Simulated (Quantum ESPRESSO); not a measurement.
# Bands by layer and vacuum level of the (110) face of CsCl-type AlCo (16-atom slab), part 2 of 6

Wanted: the bands by layer, the work function or ionisation potential, and valence spectra of the (110) face of CsCl-type AlCo (16-atom slab).

Quantum ESPRESSO 7.5; DFT, PBEsol, plane waves, ultrasoft GBRV pseudopotentials, scalar-relativistic.

So far: The structure; Relaxation.

### 3. Self-consistent run

The self-consistent run comes first.

The input, scf.in:

```
&control
  calculation = 'scf'
  prefix = 'pes'
  outdir = './tmp'
  pseudo_dir = './pp'
  tprnfor = .true.
/
&system
  ibrav = 0
  nat = 16
  ntyp = 2
  ecutwfc = 40.0
  ecutrho = 200.0
  occupations = 'smearing'
  nbnd = 97
  smearing = 'fd'
  degauss = 0.00367
  nspin = 2
  starting_magnetization(2) = 0.118
/
&electrons
  conv_thr = 9.6e-08
  mixing_beta = 0.3
  electron_maxstep = 120
  mixing_mode = 'local-TF'
/
ATOMIC_SPECIES
Al 26.9815 al_pbesol_v1.uspp.F.UPF
Co 58.9332 co_pbesol_v1.2.uspp.F.UPF
CELL_PARAMETERS angstrom
 2.819403250 0.000000000 0.000000000
 0.000000000 3.987239550 0.000000000
 0.000000000 0.000000000 29.955333430
ATOMIC_POSITIONS crystal
Al 1.000000000 0.000000000 0.733997550
Co 0.500000000 0.500000000 0.731853210
Al 1.000000000 0.500000000 0.666960370
Co 0.500000000 0.000000000 0.665834040
Al 1.000000000 0.000000000 0.599978050
Co 0.500000000 0.500000000 0.599720340
Al 1.000000000 0.500000000 0.533276530
Co 0.500000000 0.000000000 0.533276530
Al 1.000000000 0.000000000 0.466723470
Co 0.500000000 0.500000000 0.466723470
Al 1.000000000 0.500000000 0.400021950
Co 0.500000000 0.000000000 0.400279660
Al 1.000000000 0.000000000 0.333039630
Co 0.500000000 0.500000000 0.334165960
Al 1.000000000 0.500000000 0.266002450
Co 0.500000000 0.000000000 0.268146790
K_POINTS automatic
14 10 1 0 0 0
```

On the command line:

```bash
> OMP_NUM_THREADS=1 mpirun -n 4 pw.x -nk 4 -in scf.in > scf.out
```

Output:

```text
[banner, memory and clock lines left out]
Program PWSCF v.7.5 starts

          URL

     Message from routine setup:
     using ibrav=0 with symmetry is DISCOURAGED, use correct ibrav instead

     G-vector sticks info

     bravais-lattice index     =            0
     lattice parameter (alat)  =       5.3279  a.u.
     unit-cell volume          =    2272.4811 (a.u.)^3
     number of atoms/cell      =           16
     number of atomic types    =            2
     number of electrons       =       160.00
     number of Kohn-Sham states=           97
     kinetic-energy cutoff     =      40.0000  Ry
     charge density cutoff     =     200.0000  Ry
     scf convergence threshold =      9.6E-08
     mixing beta               =       0.3000
     number of iterations used =            8  local-TF  mixing
     Exchange-correlation= SLA  PW   PSX  PSC
                           (   1   4  10   8   0   0   0)

     celldm(1)=   5.327900  celldm(2)=   0.000000  celldm(3)=   0.000000
     celldm(4)=   0.000000  celldm(5)=   0.000000  celldm(6)=   0.000000

     crystal axes: (cart. coord. in units of alat)
               a(1) = (   1.000000   0.000000   0.000000 )
               a(2) = (   0.000000   1.414214   0.000000 )
               a(3) = (   0.000000   0.000000  10.624707 )

     reciprocal axes: (cart. coord. in units 2 pi/alat)
               b(1) = (  1.000000  0.000000  0.000000 )
               b(2) = (  0.000000  0.707107  0.000000 )
               b(3) = (  0.000000  0.000000  0.094120 )

     PseudoPot. # 1 for Al read from file:
     ./pp/al_pbesol_v1.uspp.F.UPF
     Pseudo is Ultrasoft + core correction, Zval =  3.0
     Generated by new atomic code, or converted to UPF format
     Using radial grid of  893 points,  3 beta functions with:
                l(1) =   0
                l(2) =   1
                l(3) =   2
     Q(r) pseudized with  8 coefficients,  rinner =    0.900   0.900   0.900
                                                       0.900   0.900

     PseudoPot. # 2 for Co read from file:
     ./pp/co_pbesol_v1.2.uspp.F.UPF
     Pseudo is Ultrasoft + core correction, Zval = 17.0
     Generated by new atomic code, or converted to UPF format
     Using radial grid of  863 points,  6 beta functions with:
                l(1) =   0
                l(2) =   0
                l(3) =   1
                l(4) =   1
                l(5) =   2
                l(6) =   2
     Q(r) pseudized with  8 coefficients,  rinner =    1.200   1.200   1.200
                                                       1.200   1.200

     atomic species   valence    mass     pseudopotential
     Al                3.00    26.98150     Al( 1.00)
     Co               17.00    58.93320     Co( 1.00)

     Starting magnetic structure
     atomic species   magnetization
     Al              0.000
     Co              0.118

      8 Sym. Ops., with inversion, found ( 4 have fractional translation)

   Cartesian axes

     site n.     atom                  positions (alat units)
         1        Al     tau(   1) = (   1.0000000   0.0000000   7.7985089  )
         2        Co     tau(   2) = (   0.5000000   0.7071070   7.7757259  )
         3        Al     tau(   3) = (   1.0000000   0.7071070   7.0862585  )
         4        Co     tau(   4) = (   0.5000000   0.0000000   7.0742916  )
         5        Al     tau(   5) = (   1.0000000   0.0000000   6.3745910  )
         6        Co     tau(   6) = (   0.5000000   0.7071070   6.3718529  )
         7        Al     tau(   7) = (   1.0000000   0.7071070   5.6659069  )
         8        Co     tau(   8) = (   0.5000000   0.0000000   5.6659069  )
         9        Al     tau(   9) = (   1.0000000   0.0000000   4.9588001  )
        10        Co     tau(  10) = (   0.5000000   0.7071070   4.9588001  )
        11        Al     tau(  11) = (   1.0000000   0.7071070   4.2501160  )
        12        Co     tau(  12) = (   0.5000000   0.0000000   4.2528541  )
        13        Al     tau(  13) = (   1.0000000   0.0000000   3.5384485  )
        14        Co     tau(  14) = (   0.5000000   0.7071070   3.5504154  )
        15        Al     tau(  15) = (   1.0000000   0.7071070   2.8261981  )
        16        Co     tau(  16) = (   0.5000000   0.0000000   2.8489811  )

     number of k points=    48  Fermi-Dirac smearing, width (Ry)=  0.0037
                       cart. coord. in units 2pi/alat
        k(    1) = (   0.0000000   0.0000000   0.0000000), wk =   0.0071429
        k(    2) = (   0.0000000   0.0707107   0.0000000), wk =   0.0142857
        k(    3) = (   0.0000000   0.1414213   0.0000000), wk =   0.0142857
        k(    4) = (   0.0000000   0.2121320   0.0000000), wk =   0.0142857
        k(    5) = (   0.0000000   0.2828426   0.0000000), wk =   0.0142857
        k(    6) = (   0.0000000  -0.3535533   0.0000000), wk =   0.0071429
        k(    7) = (   0.0714286   0.0000000   0.0000000), wk =   0.0142857
        k(    8) = (   0.0714286   0.0707107   0.0000000), wk =   0.0285714
        k(    9) = (   0.0714286   0.1414213   0.0000000), wk =   0.0285714
        k(   10) = (   0.0714286   0.2121320   0.0000000), wk =   0.0285714
        k(   11) = (   0.0714286   0.2828426   0.0000000), wk =   0.0285714
        k(   12) = (   0.0714286  -0.3535533   0.0000000), wk =   0.0142857
        k(   13) = (   0.1428571   0.0000000   0.0000000), wk =   0.0142857
        k(   14) = (   0.1428571   0.0707107   0.0000000), wk =   0.0285714
        k(   15) = (   0.1428571   0.1414213   0.0000000), wk =   0.0285714
        k(   16) = (   0.1428571   0.2121320   0.0000000), wk =   0.0285714
[...]
k(   41) = (   0.4285714   0.2828426   0.0000000), wk =   0.0285714
        k(   42) = (   0.4285714  -0.3535533   0.0000000), wk =   0.0142857
        k(   43) = (  -0.5000000   0.0000000   0.0000000), wk =   0.0071429
        k(   44) = (  -0.5000000   0.0707107   0.0000000), wk =   0.0142857
        k(   45) = (  -0.5000000   0.1414213   0.0000000), wk =   0.0142857
        k(   46) = (  -0.5000000   0.2121320   0.0000000), wk =   0.0142857
        k(   47) = (  -0.5000000   0.2828426   0.0000000), wk =   0.0142857
        k(   48) = (  -0.5000000  -0.3535533   0.0000000), wk =   0.0071429

     Dense  grid:   108293 G-vectors     FFT dimensions: (  24,  36, 256)

     Smooth grid:    77781 G-vectors     FFT dimensions: (  24,  32, 240)

     Check: negative core charge=   -0.000017
     Generating pointlists ...
     new r_m :   0.3513 (alat units)  1.8718 (a.u.) for type    1
[...]
-52.3852 -52.3841 -52.3548 -52.3548 -52.2296 -52.2296 -52.2217 -52.2217
   -52.2183 -52.2183 -51.9776 -51.9776 -51.8648 -51.8648 -51.8154 -51.8154
    -5.6237  -5.1323  -4.4474  -3.5570  -2.4933  -1.3322  -0.2800   0.1465
     1.7975   1.9018   2.2888   2.4226   2.4325   2.4812   2.4988   2.5678
     2.5780   2.6713   2.7300   2.9209   2.9262   2.9592   3.0453   3.3508
     3.6309   3.7456   3.8794   4.0047   4.0201   4.0769   4.1117   4.1595
     4.2341   4.2784   4.3084   4.3745   4.4542   4.4953   4.5339   4.5868
     4.6374   4.6528   4.8402   4.8658   4.9288   4.9296   5.0541   5.0564
     5.0907   5.1044   5.5726   6.1533   6.9020   7.8057   8.3723   8.7471
     8.8592   8.9540   9.2379   9.4072   9.5658   9.6927  10.0397  10.0587
    10.2318

          k = 0.0000 0.0707 0.0000 (  9749 PWs)   bands (ev):

   -88.9778 -88.9744 -88.9254 -88.9254 -88.7679 -88.7679 -88.4344 -88.4344
   -52.4520 -52.4513 -52.4307 -52.4300 -52.4141 -52.4102 -52.3932 -52.3926
   -52.3848 -52.3843 -52.3548 -52.3548 -52.2296 -52.2296 -52.2217 -52.2217
   -52.2183 -52.2183 -51.9776 -51.9776 -51.8648 -51.8648 -51.8154 -51.8154
[...]
10.4382

          k = 0.0000 0.1414 0.0000 (  9759 PWs)   bands (ev):

[...]
10.9536

          k = 0.0000 0.2121 0.0000 (  9723 PWs)   bands (ev):

[...]
12.0220

          k = 0.0000 0.2828 0.0000 (  9731 PWs)   bands (ev):

[...]
12.5691

          k = 0.0000-0.3536 0.0000 (  9700 PWs)   bands (ev):

[...]
12.2590

          k = 0.0714 0.0000 0.0000 (  9741 PWs)   bands (ev):

[...]
10.2775

          k = 0.0714 0.0707 0.0000 (  9753 PWs)   bands (ev):

[...]
10.4762

          k = 0.0714 0.1414 0.0000 (  9750 PWs)   bands (ev):

[...]
11.0231

          k = 0.0714 0.2121 0.0000 (  9747 PWs)   bands (ev):

[...]
12.0873

          k = 0.0714 0.2828 0.0000 (  9722 PWs)   bands (ev):

[...]
12.6183

          k = 0.0714-0.3536 0.0000 (  9690 PWs)   bands (ev):

[...]
12.3393

          k = 0.1429 0.0000 0.0000 (  9753 PWs)   bands (ev):

[...]
10.1975

          k = 0.1429 0.0707 0.0000 (  9760 PWs)   bands (ev):

[...]
10.4745

          k = 0.1429 0.1414 0.0000 (  9742 PWs)   bands (ev):

[...]
10.8986

          k = 0.1429 0.2121 0.0000 (  9718 PWs)   bands (ev):

[...]
11.3613

          k = 0.1429 0.2828 0.0000 (  9710 PWs)   bands (ev):

[...]
k = 0.1429-0.3536 0.0000 (  9682 PWs)   bands (ev):

[...]
k = 0.2143 0.0000 0.0000 (  9735 PWs)   bands (ev):

[...]
k = 0.2143-0.3536 0.0000 (  9676 PWs)   bands (ev):

[...]
k = 0.2857-0.3536 0.0000 (  9650 PWs)   bands (ev):

[...]
k = 0.3571-0.3536 0.0000 (  9680 PWs)   bands (ev):

[...]
k = 0.4286-0.3536 0.0000 (  9696 PWs)   bands (ev):

[...]
k =-0.5000 0.0000 0.0000 (  9714 PWs)   bands (ev):

[...]
k =-0.5000 0.0707 0.0000 (  9702 PWs)   bands (ev):

[...]
k =-0.5000 0.1414 0.0000 (  9684 PWs)   bands (ev):

[...]
k =-0.5000 0.2121 0.0000 (  9666 PWs)   bands (ev):

[...]
k =-0.5000 0.2828 0.0000 (  9686 PWs)   bands (ev):

[...]
k =-0.5000-0.3536 0.0000 (  9688 PWs)   bands (ev):

[...]
------ SPIN DOWN ----------

[...]
k = 0.0000-0.3536 0.0000 (  9700 PWs)   bands (ev):

[...]
k = 0.0714-0.3536 0.0000 (  9690 PWs)   bands (ev):

[...]
k = 0.1429-0.3536 0.0000 (  9682 PWs)   bands (ev):

[...]
k = 0.2143-0.3536 0.0000 (  9676 PWs)   bands (ev):

[...]
k = 0.2857-0.3536 0.0000 (  9650 PWs)   bands (ev):

[...]
k = 0.3571 0.1414 0.0000 (  9687 PWs)   bands (ev):

[...]
k = 0.3571 0.2121 0.0000 (  9677 PWs)   bands (ev):

[...]
k = 0.3571 0.2828 0.0000 (  9653 PWs)   bands (ev):

[...]
k = 0.3571-0.3536 0.0000 (  9680 PWs)   bands (ev):

[...]
k = 0.4286 0.0000 0.0000 (  9688 PWs)   bands (ev):

[...]
k = 0.4286 0.0707 0.0000 (  9701 PWs)   bands (ev):

[...]
k = 0.4286 0.1414 0.0000 (  9686 PWs)   bands (ev):

[...]
k = 0.4286 0.2121 0.0000 (  9659 PWs)   bands (ev):

[...]
k = 0.4286 0.2828 0.0000 (  9666 PWs)   bands (ev):

[...]
9.8124

          k = 0.4286-0.3536 0.0000 (  9696 PWs)   bands (ev):

[...]
9.8680

          k =-0.5000 0.0000 0.0000 (  9714 PWs)   bands (ev):

[...]
11.1425

          k =-0.5000 0.0707 0.0000 (  9702 PWs)   bands (ev):

[...]
10.5312

          k =-0.5000 0.1414 0.0000 (  9684 PWs)   bands (ev):

[...]
9.9468

          k =-0.5000 0.2121 0.0000 (  9666 PWs)   bands (ev):

[...]
9.6490

          k =-0.5000 0.2828 0.0000 (  9686 PWs)   bands (ev):

[...]
9.5018

          k =-0.5000-0.3536 0.0000 (  9688 PWs)   bands (ev):

[...]
-0.0810  -0.0810   0.0673   0.0673   0.2148   0.2148   0.9255   0.9255
     0.9734   0.9734   1.4101   1.4101   1.9646   1.9646   2.5404   2.5404
     2.5545   2.5545   2.7033   2.7033   2.8979   2.8979   3.1274   3.1274
     3.3679   3.3679   3.5992   3.5992   3.9641   3.9641   4.0090   4.0090
     4.1187   4.1187   4.1791   4.1791   4.2438   4.2438   4.5188   4.5188
     4.6158   4.6158   4.7152   4.7152   4.7891   4.7891   5.1484   5.1484
     5.4002   5.4002   5.6028   5.6028   5.8589   5.8589   5.9233   5.9233
     8.2688   8.2688   8.6349   8.6349   8.7654   8.7654   9.4505   9.4505
     9.7034

     the Fermi energy is     5.4966 ev

!    total energy              =   -2439.94205574 Ry
     estimated scf accuracy    <       0.00000003 Ry
     smearing contrib. (-TS)   =      -0.00471815 Ry
     internal energy E=F+TS    =   -2439.93733760 Ry

     The total energy is F=E-TS. E is the sum of the following terms:
     one-electron contribution =  -18508.89554722 Ry
     hartree contribution      =    9289.49582808 Ry
     xc contribution           =    -294.05723244 Ry
     ewald contribution        =    7073.51961398 Ry

     total magnetization       =     0.01 Bohr mag/cell
     absolute magnetization    =     0.01 Bohr mag/cell

     convergence has been achieved in  29 iterations

     negative rho (up, down):  9.636E-05 9.642E-05

     Forces acting on atoms (cartesian axes, Ry/au):

     atom    1 type  1   force =     0.00000000    0.00000000    0.01837395
     atom    2 type  2   force =     0.00000000    0.00000000   -0.01710905
     atom    3 type  1   force =     0.00000000    0.00000000    0.00468255
     atom    4 type  2   force =     0.00000000    0.00000000   -0.00600611
     atom    5 type  1   force =     0.00000000    0.00000000    0.00161252
     atom    6 type  2   force =     0.00000000    0.00000000   -0.00068387
     atom    7 type  1   force =     0.00000000    0.00000000    0.00155478
     atom    8 type  2   force =     0.00000000    0.00000000   -0.00167930
     atom    9 type  1   force =     0.00000000    0.00000000   -0.00155478
     atom   10 type  2   f
```

Wall time 28 min (4 MPI ranks of Arm Neoverse V1, shared host).

Numbers from this step:

```yaml
free_energy: -33197.1028 eV
fermi_energy: 5.497 eV
absolute_magnetization: 0.01 μB
magnetization: 0.01 μB
```

### 4. Planar potential and vacuum level

pp.x writes the bare plus Hartree potential and average.x takes its planar mean, whose flat part in the vacuum is the vacuum level.

The input, pp.in:

```
&inputpp
  prefix = 'pes'
  outdir = './tmp'
  filplot = 'v.dat'
  plot_num = 11
/
```

The input, average.in:

```
1
v.dat
1.0
400
3
3.779
```

On the command line:

```bash
> OMP_NUM_THREADS=1 pp.x -in pp.in > pp.out
> OMP_NUM_THREADS=1 average.x < average.in > average.out
```

Output:

```text
[banner, memory and clock lines left out]
Program POST-PROC v.7.5 starts

          URL

     ./tmp/pes.save/

     IMPORTANT: XC functional enforced from input :
     Exchange-correlation= PBESOL
                           (   1   4  10   8   0   0   0)
     Any further DFT definition will be discarded
     Please, verify this is what you really want

     G-vector sticks info

     Check: negative core charge=   -0.000017

     negative rho (up, down):  9.636E-05 9.642E-05

     Calling punch_plot, plot_num =  11
     Writing data to file  v.dat
     Message from routine chdens:
     namelist plot not found or invalid, exiting
```

Elapsed: 2.4 s, on 1 MPI rank.

This step gave:

```
work function, upper face : 5.015 eV
work function, lower face : 5.015 eV
```

The planar mean, electrostatic potential oscillates, so the rows of the table below give means over windows of 2.02 Å about each position, cut where the curve ends. Its maxima inside the range that stand out by 2 % of the span (Å: eV): 9.0: -1.80, 11.0: -1.99, 13.0: -2.09, 15.0: -2.11, 17.0: -2.09, 18.9: -1.99, 21.0: -1.80. Its minima: 8.0: -20.9, 10.0: -21.1, 12.0: -21.3, 14.0: -21.3, 16.0: -21.3, 18.0: -21.3, 19.9: -21.1, 21.9: -20.9.

From the Fermi level. Table of planar mean, electrostatic potential by z; means over each step:

| z (Å) | planar mean, electrostatic potential (eV) |
| --- | --- |
| 1.01 | 5.02 |
| 3.03 | 5.01 |
| 5.05 | 4.94 |
| 7.07 | -4.02 |
| 9.09 | -10.6 |
| 11.11 | -10.8 |
| 13.13 | -10.8 |
| 15.15 | -10.9 |
| 17.17 | -10.8 |
| 19.19 | -10.7 |
| 21.21 | -10.5 |
| 23.23 | 0.110 |
| 25.25 | 4.98 |
| 27.27 | 5.02 |
| 29.29 | 5.02 |

(Part 2 of 6 ends here.)

[Logs are printed without paths, hosts, clocks, repeated set-up lines and the standing remarks that a program may print on its own settings, such as how far it seeks lower states.]

[Hosts, paths, dates, database ids (printed as entryN), source tags and the programs' standing remarks are cut or masked in the printed files.]

[Maps of the electrostatic potential energy from the unnamed code leave out the sawtooth potential of an applied field or a dipole correction, so their vacuum need not be flat; work functions include it.]
